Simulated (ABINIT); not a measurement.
**Excitons of PbI2 (P-3m1) on ever denser meshes**

Wanted: excitons and ε₂ of PbI2 (P-3m1), with cost.

Program: ABINIT 10.8.3. Level of theory: PBE and many-body steps on it, plane waves. Results are calculated unless marked as measured.

### Step 1. Starting point

The structure is trigonal, space group P-3m1 (No. 164). The conventional cell has a = 4.555 Å, b = 4.555 Å, c = 6.977 Å, α = 90.00°, β = 90.00°, γ = 120.00°. Nearest to Pb lie 6 I at 3.21 Å. Nearest to I lie 3 Pb at 3.21 Å. Farther neighbours and most contacts between anions are not listed.

The cell and positions come from the Crystallography Open Database and are kept as given unless a step says otherwise. Spin-orbit coupling is left out unless a step names it.

### Step 2. Empty states on the mesh, 3×3×2 mesh, 352 bands

This step: ABINIT 10.8.3; DFT, PBE, plane waves, norm-conserving pseudopotentials.

The sums over transitions need many empty states on a uniform mesh; this step solves for them.

run.abi

```
acell 3*1.0 Angstrom
rprim 
  4.554999999978 0.000000000005 0.000000000000
  -2.277499999993 3.944745714217 0.000000000000
  0.000000000000 0.000000000000 6.977000000000
ntypat 2
znucl 82 53
natom 3
typat 1 2 2
xred 
  0.000000000000 0.000000000000 0.000000000000
  0.333333333333 0.666666666667 0.265000000000
  0.666666666667 0.333333333333 0.735000000000
pp_dirpath "pseudos"
pseudos "Pb.upf, I.upf"
ecut 34
ngkpt 3 3 2
nshiftk 1
shiftk 0 0 0
kptopt 1
chksymbreak 0
iscf -2
irdden 1
istwfk *1
nband 352
nbdbuf 32
tolwfr 1e-09
nstep 60
prtvol 0
indata_prefix "in"
outdata_prefix "out"
tmpdata_prefix "tmp"
```

Command:

```bash
$ OMP_NUM_THREADS=1 mpirun -n 4 abinit run.abi > log
```

Numbers of over 12 decimals in the logs are rounded to 6 here.

Output:

```text
.Version 10.8.3 of ABINIT. v10.8.2 released Aug 2026.

 Symmetries : space group P-3 m 1 (#164); Bravais hP (primitive hexag.)
[... echo of the input left out ...]
== DATASET  1 ==================================================================
-   mpi_nproc: 4, omp_nthreads: 1 (-1 if OMP is not activated)

--- !DatasetInfo
iteration_state: {dtset: 1, }
dimensions: {natom: 3, nkpt: 6, mband: 352, nsppol: 1, nspinor: 1, nspden: 1, mpw: 8051, }
cutoff_energies: {ecut:  34.0, pawecutdg:  -1.0, }
[...]
3.64768    3.64768    3.66493    3.67799    3.67799    3.73331    3.73331    3.74423
   3.76175    3.76175    3.76599    3.76601    3.76748    3.79349    3.82084    3.82693
 prteigrs : prtvol=0 or 1, do not print more k-points.

== END DATASET(S) ==============================================================
================================================================================

 -outvars: echo values of variables after computation  --------
            nband         352
             nkpt           6
          spgroup         164
 [... the other variables as echoed above ...]

 Calculation completed.
```

It took 6.2 min on 4 MPI ranks of Arm Neoverse V1, shared host; peak memory 0.6 GiB; 25 min of CPU time.

Numbers from this step:

* gap: 2.234 eV
* k of the valence top: 0, 0, 0.5
* k of the conduction bottom: 0, 0, 0.5
* least direct gap: 2.234 eV
* k points computed: 6
* lowest point of the top converged band, above the valence top: 90.5715 eV

On this mesh the gap is 2.234 eV.

The density comes from a self-consistent run that is not shown.

### Step 3. Screening, 3×3×2 mesh, 320 bands, screening to 163.3 eV

The RPA dielectric matrix is built and inverted for each q.

This step: RPA screening on PBE, plane waves, norm-conserving pseudopotentials.

run.abi: that of step 2 with these lines changed.

```diff
@@ -21,10 +21,11 @@
 chksymbreak 0
-iscf -2
-irdden 1
 istwfk *1
-nband 352
-nbdbuf 32
-tolwfr 1e-09
-nstep 60
-prtvol 0
+occopt 1
+irdwfk 1
+optdriver 3
+nband 320
+ecuteps 6
+inclvkb 2
+awtr 1
+symchi 1
 indata_prefix "in"
```

Output:

```text
.Version 10.8.3 of ABINIT. v10.8.2 released Aug 2026.

 Symmetries : space group P-3 m 1 (#164); Bravais hP (primitive hexag.)
[... echo of the input left out ...]
== DATASET  1 ==================================================================
-   mpi_nproc: 4, omp_nthreads: 1 (-1 if OMP is not activated)

--- !DatasetInfo
iteration_state: {dtset: 1, }
dimensions: {natom: 3, nkpt: 6, mband: 320, nsppol: 1, nspinor: 1, nspden: 1, mpw: 8051, }
cutoff_energies: {ecut:  34.0, pawecutdg:  -1.0, }
[...]
--------------------------------------------------------------------------------
[... chi0 elements left out ...]
 For q-point:  0.000010 0.000020 0.000030
  dielectric constant =   6.0896
  dielectric constant without local fields =   7.5597

  Average fulfillment of the sum rule on Im[epsilon] for q-point    1 :     74.42  [%]
[... wings left out ...]
  q-point number  2        q = ( 0.333333, 0.000000, 0.000000) [r.l.u.]
--------------------------------------------------------------------------------
[... chi0 elements left out ...]
  Average fulfillment of the sum rule on Im[epsilon] for q-point    2 :     77.85  [%]

 [... 4 further q-points ...]
```

Wall time 5 min (4 MPI ranks); peak memory 2.2 GiB.

This step gave:

| Quantity | Value |
| --- | --- |
| ε∞ with local fields, on this mesh, along the program's q direction | 6.090 |
| the same without local fields | 7.560 |
| plasma frequency | 28.14 eV |
| plane waves in the screening matrix | 591 |

Local fields lower ε∞ by 19 %. On a Γ-centred mesh this coarse the value itself is usually too large, while a short band sum pulls it down.

### Step 4. Self-energy, 3×3×2 mesh, 320 bands, screening to 163.3 eV

The self-energy is evaluated for the states that the input lists, and the levels follow from it, in one-shot runs by the linearised quasiparticle equation.

This step: G0W0 on PBE, plane waves, norm-conserving pseudopotentials.

run.abi: that of step 3 with these lines changed.

```diff
@@ -24,8 +24,17 @@
 irdwfk 1
-optdriver 3
+optdriver 4
 nband 320
+gwcalctyp 0
+ecutsigx 34
+symsigma 1
+nkptgw 2
+kptgw 
+  0.0000000000 0.0000000000 0.5000000000
+  0.0000000000 0.0000000000 0.0000000000
+bdgw 
+  34 39
+  34 39
 ecuteps 6
-inclvkb 2
-awtr 1
-symchi 1
+irdscr 1
+ppmodel 1
 indata_prefix "in"
```

Output:

```text
.Version 10.8.3 of ABINIT. v10.8.2 released Aug 2026.

 Symmetries : space group P-3 m 1 (#164); Bravais hP (primitive hexag.)
[... echo of the input left out ...]
== DATASET  1 ==================================================================
-   mpi_nproc: 4, omp_nthreads: 1 (-1 if OMP is not activated)

--- !DatasetInfo
iteration_state: {dtset: 1, }
dimensions: {natom: 3, nkpt: 6, mband: 320, nsppol: 1, nspinor: 1, nspden: 1, mpw: 8051, }
cutoff_energies: {ecut:  34.0, pawecutdg:  -1.0, }
[...]
Band     E0 <VxcDFT>   SigX SigC(E0)      Z dSigC/dE  Sig(E)    E-E0       E
[...]
38   7.346 -11.220  -7.300  -3.480   0.816  -0.226 -10.861   0.359   7.706
       39   7.346 -11.220  -7.300  -3.480   0.816  -0.226 -10.861   0.359   7.706

== END DATASET(S) ==============================================================
================================================================================

 -outvars: echo values of variables after computation  --------
           etotal      0.0000000000E+00
            nband         320
             nkpt           6
          spgroup         164
 [... the other variables as echoed above ...]

 Calculation completed.
```

Run time: 98 s. Hardware: 4 MPI ranks; peak memory 2.2 GiB.

This step gave:

| Property | Result |
| --- | --- |
| G0W0 gap on the points computed | 3.105 eV |
| starting gap on the mesh | 2.234 eV |
| k of the valence top | 0, 0, 0.5 |
| k of the conduction bottom | 0, 0, 0.5 |
| least direct G0W0 gap on the computed points | 3.105 eV |

The gap on the mesh goes from 2.23 eV to 3.10 eV, a correction of +0.87 eV.

The gap opens by 0.871 eV; the next steps shift the empty bands rigidly by 0.871 eV.

### Step 5. Excitons

Optical absorption needs the electron-hole interaction, solved here in a basis of vertical transitions on the mesh.

This step: Bethe-Salpeter equation on PBE with a scissors shift, plane waves, norm-conserving pseudopotentials.

run.abi: that of step 4 with these lines changed.

```diff
@@ -24,17 +24,17 @@
 irdwfk 1
-optdriver 4
-nband 320
-gwcalctyp 0
-ecutsigx 34
-symsigma 1
-nkptgw 2
-kptgw 
-  0.0000000000 0.0000000000 0.5000000000
-  0.0000000000 0.0000000000 0.0000000000
-bdgw 
-  34 39
-  34 39
-ecuteps 6
+optdriver 99
+bs_calctype 1
+mbpt_sciss 0.871 eV
+bs_loband 31
+nband 39
+bs_exchange_term 1
+bs_coulomb_term 11
+bs_coupling 0
+bs_algorithm 1
+bs_freq_mesh 0 6 0.05 eV
+zcut 0.1 eV
+ecuteps 3
+ecutwfn 17
+inclvkb 2
 irdscr 1
-ppmodel 1
 indata_prefix "in"
```

Output:

```text
.Version 10.8.3 of ABINIT. v10.8.2 released Aug 2026.

 Symmetries : space group P-3 m 1 (#164); Bravais hP (primitive hexag.)
[... echo of the input left out ...]
== DATASET  1 ==================================================================
-   mpi_nproc: 4, omp_nthreads: 1 (-1 if OMP is not activated)

--- !DatasetInfo
iteration_state: {dtset: 1, }
dimensions: {natom: 3, nkpt: 6, mband: 39, nsppol: 1, nspinor: 1, nspden: 1, mpw: 2844, }
cutoff_energies: {ecut:  17.0, pawecutdg:  -1.0, }
electrons: {nelect:   7.20000000E+01, charge:   0.00000000E+00, occopt:   1.00000000E+00, tsmear:   1.00000000E-02, }

 Exciton: Calculation of dielectric properties by solving the Bethe-Salpeter equation
 in frequency domain and reciprocal space on a transitions basis set.
 Based on a program developed by L. Reining, V. Olevano, F. Sottile,
 S. Albrecht, and G. Onida. Incorporated in ABINIT by M. Giantomassi.

.Using double precision arithmetic ; gwpc =  8

[... cell and pseudopotentials left out ...]
--------------------------------------------------------------------------------

 ==== K-mesh for the wavefunctions ====
 Number of points in the irreducible wedge :     6
[... list of points left out ...]
 Together with 12 symmetry operations and time-reversal symmetry
 yields    18 points in the full Brillouin Zone.

 ==== Q-mesh for the screening function ====
 Number of points in the irreducible wedge :     6
[... list of points left out ...]
 Together with 12 symmetry operations and time-reversal symmetry
 yields    18 points in the full Brillouin Zone.

 vcoul_init : cutoff-mode = AUXILIARY_FUNCTION
 q-points for optical limit:   1
     1)      0.000010    0.000020    0.000030
 setmesh: FFT mesh size selected  =    20x   20x   36
          total number of points  =        14400

 ==== Fundamental parameters for the solution of the Bethe-Salpeter equation: ====
 Algorithm: Direct diagonalization.
 Dimension of the v, W matrices,  npweps  = 221
 Cutoff for the wavefunctions,    npwwfn  = 2803
 Number of k-points in the IBZ,   nkibz   = 6
 Highest empty band included,     nband   = 39
 === Spin UP ===
 Number of resonant transitions          324
 Lowest occupied state                   31
 Highest occupied state                  36
 Lowest unoccupied state                 37
 Highest unoccupied state                39
 Minimum frequency [eV]           Emin    =   0.00
 Maximum frequency [eV]           Emax    =   6.00
 Frequency step [eV]              dE      =   0.05
 Lorentzian broadening [eV]       eta     =   0.10
 RPA L0 with KS energies and KS wavefunctions
 Scissors operator energy [eV] =          0.87
 Local fields effects (v term) included
 Excitonic effects (W term) included
 Full W_GG' included
 W is read from an external SCR file
 Resonant-only calculation (Hermitian case)

 Calculating epsilon_Macro(q-->0,w), along the following directions:
 q = (  1.186419  0.000000  0.000000) [r.l.u.]
 q = (  0.000000  1.186419  0.000000) [r.l.u.]
 q = (  0.000000  0.000000  2.098397) [r.l.u.]
 q = (  1.369958 -0.684979  0.000000) [r.l.u.]
 q = (  0.000000  1.186419  0.000000) [r.l.u.]
 q = (  0.000000  0.000000  2.098397) [r.l.u.]
 Number of electrons calculated from density =   71.0651; Expected =   72.0000
 average of density, n =  0.084001
 r_s =    1.4165
 omega_plasma =   27.9574 [eV]

. Writing resonant excitonic Hamiltonian on file out_BSR; file size=   0.00 [Gb].
 Direct diagonalization of the resonant excitonic Hamiltonian, Matrix size= 324
. Using LAPACK sequential version.
 Excitonic eigenvalues in eV up to n=   32
   2.67697   3.30487   3.30758   3.54418   3.54683   3.60432   3.61897   3.62153
   3.63181   3.63494   3.66486   3.69030   3.69069   3.69375   3.82235   3.82735
   3.86929   3.87025   3.87944   3.87988   3.95211   3.95778   3.97206   4.02955
   4.03203   4.08256   4.08957   4.09559   4.10237   4.22329   4.22625   4.24464

 First excitonic eigenvalue=    2.68 [eV]
 Last  excitonic eigenvalue=   10.33 [eV]

 GW  direct gap       3.10  0.00 [eV]
 EXC direct gap       2.68  0.00 [eV]
 EXC binding energy   0.43  0.00 [eV]

 Excitonic eigenvalues up to the GW energy gap [eV]
  1 (  2.68  0.00)

 Macroscopic dielectric function:
 omega [eV] <KS_RPA_nlf>  <GW_RPA_nlf>  <BSE>
   0.0000   6.2045   0.0000   5.2553   0.0000   5.7165   0.0000
   0.0500   6.2054   0.0036   5.2558   0.0019   5.7172   0.0029
   0.1000   6.2080   0.0072   5.2572   0.0038   5.7194   0.0058
   0.1500   6.2125   0.0108   5.2596   0.0057   5.7230   0.0088
   0.2000   6.2188   0.0144   5.2629   0.0076   5.7282   0.0117
   0.2500   6.2269   0.0181   5.2672   0.0095   5.7348   0.0147
   0.3000   6.2369   0.0218   5.2724   0.0114   5.7428   0.0177
   0.3500   6.2487   0.0256   5.2786   0.0134   5.7524   0.0208
   0.4000   6.2624   0.0294   5.2858   0.0154   5.7636   0.0239
   0.4500   6.2780   0.0333   5.2939   0.0174   5.7763   0.0270

 Writing KS-RPA macroscopic dielectric function without local fields to file: out_RPA_NLF_MDF
 Writing GW-RPA macroscopic dielectric function without local fields to file: out_GW_NLF_MDF
 Writing EXC Macroscopic dielectric function to file: out_EXC_MDF

== END DATASET(S) ==============================================================
================================================================================

 -outvars: echo values of variables after computation  --------
           etotal      0.0000000000E+00
            nband          39
             nkpt           6
          spgroup         164
 [... the other variables as echoed above ...]

 Calculation completed.
```

Elapsed: 8 s, on 4 MPI ranks; peak memory 0.47 GiB; 32 s of CPU time.

This step gave:

```yaml
direct_gap_of_the_transition_levels: 3.105 eV
transitions_in_the_window: 324
first_strong_exciton_over_a_fiftieth_of_the_strongest_listed: 2.677 eV
lowest_state: 2.677 eV
binding_of_the_lowest_state_below_the_direct_gap: 0.4280 eV
coulomb_term_of_one_mesh_cell: 0.5120 eV
```

The binding is 0.84 times the screened Coulomb term of one mesh cell (0.51 eV), so it is not shown settled.

The lowest state lies at 2.677 eV, 0.428 eV under the direct gap.

Lines within 3 meV are set at the lowest of them, and the highest group, which the list may cut short, is left out. Exciton lines, with heights relative to the strongest:

| position (eV) | lines merged | oscillator strength, relative |
| --- | --- | --- |
| 2.677 | 1 | 3.5 |
| 3.305 | 2 | 100 |
| 3.544 | 2 | 39 |
| 3.604 | 1 | 0.0 |
| 3.619 | 2 | 2.8 |
| 3.632 | 1 | 0.2 |
| 3.635 | 1 | 0.2 |
| 3.665 | 1 | 0.0 |
| 3.690 | 2 | 0.9 |
| 3.694 | 1 | 17 |
| 3.822 | 1 | 55 |

The ε₂ has structure finer than the step of the table below, so its rows give means over 0.25 eV, whole bins alone (the curve runs from 0 to 5.95 eV). Peaks (eV: height): BSE 3.300: 18.0, 3.850: 22.5, 4.300: 13.3; no electron-hole interaction 4.100: 12.9, 4.500: 17.7, 5.200: 18.7; Kohn-Sham, no shift 3.200: 13.2, 3.650: 17.5, 4.300: 18.4, 5.300: 10.5.

Mean over the three Cartesian directions of q; broadening 0.1 eV; transition window only. Limits: finite bands, cutoff and mesh; no spin-orbit coupling; coarse k mesh; exciton not shown settled in the k mesh. Table of ε₂ by photon energy; means over each step:

| photon energy (eV) | BSE | no electron-hole interaction | Kohn-Sham, no shift |
| --- | --- | --- | --- |
| 0.25 | 0.0147 | 0.00953 | 0.0181 |
| 0.50 | 0.0303 | 0.0194 | 0.0374 |
| 0.75 | 0.0476 | 0.0301 | 0.0592 |
| 1.00 | 0.0679 | 0.0419 | 0.0853 |
| 1.25 | 0.0931 | 0.0556 | 0.119 |
| 1.50 | 0.126 | 0.0721 | 0.166 |
| 1.75 | 0.172 | 0.0926 | 0.245 |
| 2.00 | 0.242 | 0.119 | 0.463 |
| 2.25 | 0.364 | 0.157 | 1.04 |
| 2.50 | 0.699 | 0.215 | 0.913 |
| 2.75 | 1.29 | 0.331 | 2.11 |
| 3.00 | 2.62 | 0.828 | 7.27 |
| 3.25 | 12.2 | 0.943 | 11.1 |
| 3.50 | 12.0 | 1.25 | 12.6 |
| 3.75 | 17.5 | 4.56 | 12.3 |
| 4.00 | 12.8 | 10.1 | 16.0 |
| 4.25 | 11.1 | 10.7 | 17.8 |
| 4.50 | 7.24 | 14.3 | 14.1 |
| 4.75 | 6.12 | 12.4 | 7.72 |
| 5.00 | 4.53 | 17.7 | 6.40 |
| 5.25 | 4.99 | 16.4 | 8.22 |
| 5.50 | 3.08 | 11.3 | 3.31 |
| 5.75 | 2.55 | 5.88 | 1.68 |

### Step 6. Model screening

run.abi: that of step 5 with these lines changed.

```diff
@@ -27,6 +27,6 @@
 mbpt_sciss 0.871 eV
-bs_loband 31
-nband 39
+bs_loband 35
+nband 37
 bs_exchange_term 1
-bs_coulomb_term 11
+bs_coulomb_term 21
 bs_coupling 0
@@ -38,3 +38,4 @@
 inclvkb 2
-irdscr 1
+mdf_epsinf 6.09
+irdden 1
 indata_prefix "in"
```

Output:

```text
.Version 10.8.3 of ABINIT. v10.8.2 released Aug 2026.

 Symmetries : space group P-3 m 1 (#164); Bravais hP (primitive hexag.)
[... echo of the input left out ...]
== DATASET  1 ==================================================================
-   mpi_nproc: 4, omp_nthreads: 1 (-1 if OMP is not activated)

--- !DatasetInfo
iteration_state: {dtset: 1, }
dimensions: {natom: 3, nkpt: 6, mband: 37, nsppol: 1, nspinor: 1, nspden: 1, mpw: 2844, }
cutoff_energies: {ecut:  17.0, pawecutdg:  -1.0, }
electrons: {nelect:   7.20000000E+01, charge:   0.00000000E+00, occopt:   1.00000000E+00, tsmear:   1.00000000E-02, }

 Exciton: Calculation of dielectric properties by solving the Bethe-Salpeter equation
 in frequency domain and reciprocal space on a transitions basis set.
 Based on a program developed by L. Reining, V. Olevano, F. Sottile,
 S. Albrecht, and G. Onida. Incorporated in ABINIT by M. Giantomassi.

.Using double precision arithmetic ; gwpc =  8

[... cell and pseudopotentials left out ...]
--------------------------------------------------------------------------------

 ==== K-mesh for the wavefunctions ====
 Number of points in the irreducible wedge :     6
[... list of points left out ...]
 Together with 12 symmetry operations and time-reversal symmetry
 yields    18 points in the full Brillouin Zone.

 ==== Q-mesh for the screening function ====
 Number of points in the irreducible wedge :     6
[... list of points left out ...]
 Together with 12 symmetry operations and time-reversal symmetry
 yields    18 points in the full Brillouin Zone.

 vcoul_init : cutoff-mode = AUXILIARY_FUNCTION
 q-points for optical limit:   1
     1)      0.000010    0.000020    0.000030
 setmesh: FFT mesh size selected  =    20x   20x   36
[...]
q = (  0.000000  0.000000  2.098397) [r.l.u.]
 Number of electrons calculated from density =   71.0651; Expected =   72.0000
 average of density, n =  0.084001
 r_s =    1.4165
 omega_plasma =   27.9574 [eV]

. Writing resonant excitonic Hamiltonian on file out_BSR; file size=   0.00 [Gb].
 Direct diagonalization of the resonant excitonic Hamiltonian, Matrix size= 36
. Using LAPACK sequential version.
 Excitonic eigenvalues in eV up to n=   32
   2.68913   3.38402   3.62038   3.62128   3.62843   3.65698   3.65721   3.67143
   3.79712   3.82478   3.89588   3.89643   3.99322   4.00431   4.01883   4.08723
   4.08759   4.08896   4.32858   4.33189   4.33728   4.34731   4.36594   4.39396
   4.58863   4.62516   4.72720   4.73389   4.75310   4.77084   4.79484   4.79652

 First excitonic eigenvalue=    2.69 [eV]
 Last  excitonic eigenvalue=    6.46 [eV]

 GW  direct gap       3.10  0.00 [eV]
 EXC direct gap       2.69  0.00 [eV]
 EXC binding energy   0.42  0.00 [eV]

 Excitonic eigenvalues up to the GW energy gap [eV]
  1 (  2.69  0.00)

 Macroscopic dielectric function:
 omega [eV] <KS_RPA_nlf>  <GW_RPA_nlf>  <BSE>
   0.0000   3.1264   0.0000   2.7072   0.0000   2.9322   0.0000
   0.0500   3.1268   0.0018   2.7074   0.0009   2.9325   0.0013
   0.1000   3.1281   0.0035   2.7081   0.0018   2.9335   0.0026
[...]
0.4000   3.1547   0.0145   2.7214   0.0072   2.9529   0.0105
   0.4500   3.1624   0.0164   2.7252   0.0081   2.9585   0.0119

 Writing KS-RPA macroscopic dielectric function without local fields to file: out_RPA_NLF_MDF
 Writing GW-RPA macroscopic dielectric function without local fields to file: out_GW_NLF_MDF
 Writing EXC Macroscopic dielectric function to file: out_EXC_MDF

== END DATASET(S) ==============================================================
================================================================================

 -outvars: echo values of variables after computation  --------
           etotal      0.0000000000E+00
            nband          37
             nkpt           6
          spgroup         164
 [... the other variables as echoed above ...]

 Calculation completed.
```

The job ended after 4.9 s (4 MPI ranks; peak memory 0.47 GiB).

Numbers from this step:

| Quantity | Value |
| --- | --- |
| direct gap of the transition levels | 3.105 eV |
| transitions in the window | 36 |
| first strong exciton (over a fiftieth of the strongest listed) | 2.689 eV |
| lowest state | 2.689 eV |
| binding of the lowest state below the direct gap | 0.4159 eV |
| Coulomb term of one mesh cell | 0.5120 eV |

The binding is 0.81 times the screened Coulomb term of one mesh cell (0.51 eV), so it is not shown settled.

The lowest state lies at 2.689 eV, 0.416 eV under the direct gap.

[end of part 1 of 3]

[Paths, hosts, dates, memory and timing lines, banners, echoed tables and standing remarks are left out of the program output.]

[Logs are printed without paths, hosts, clocks, repeated set-up lines and the standing remarks that a program may print on its own settings, such as how far it seeks lower states.]

[Runs of the session that timed out or met a known fault of the program may be left out.]

[Hosts, paths, dates, database ids (printed as entryN), source tags and the programs' standing remarks are cut or masked in the printed files.]

[G0W0 gaps are taken among the corrected bands and points alone; a level outside them can change the order at an edge.]

[Where the unnamed code stands beside ABINIT at settings called matched, ABINIT's density can come from a denser mesh and the files from another edition; pairs whose starting gaps differed by over 0.03 eV were left out, so agreement reads better than it is.]
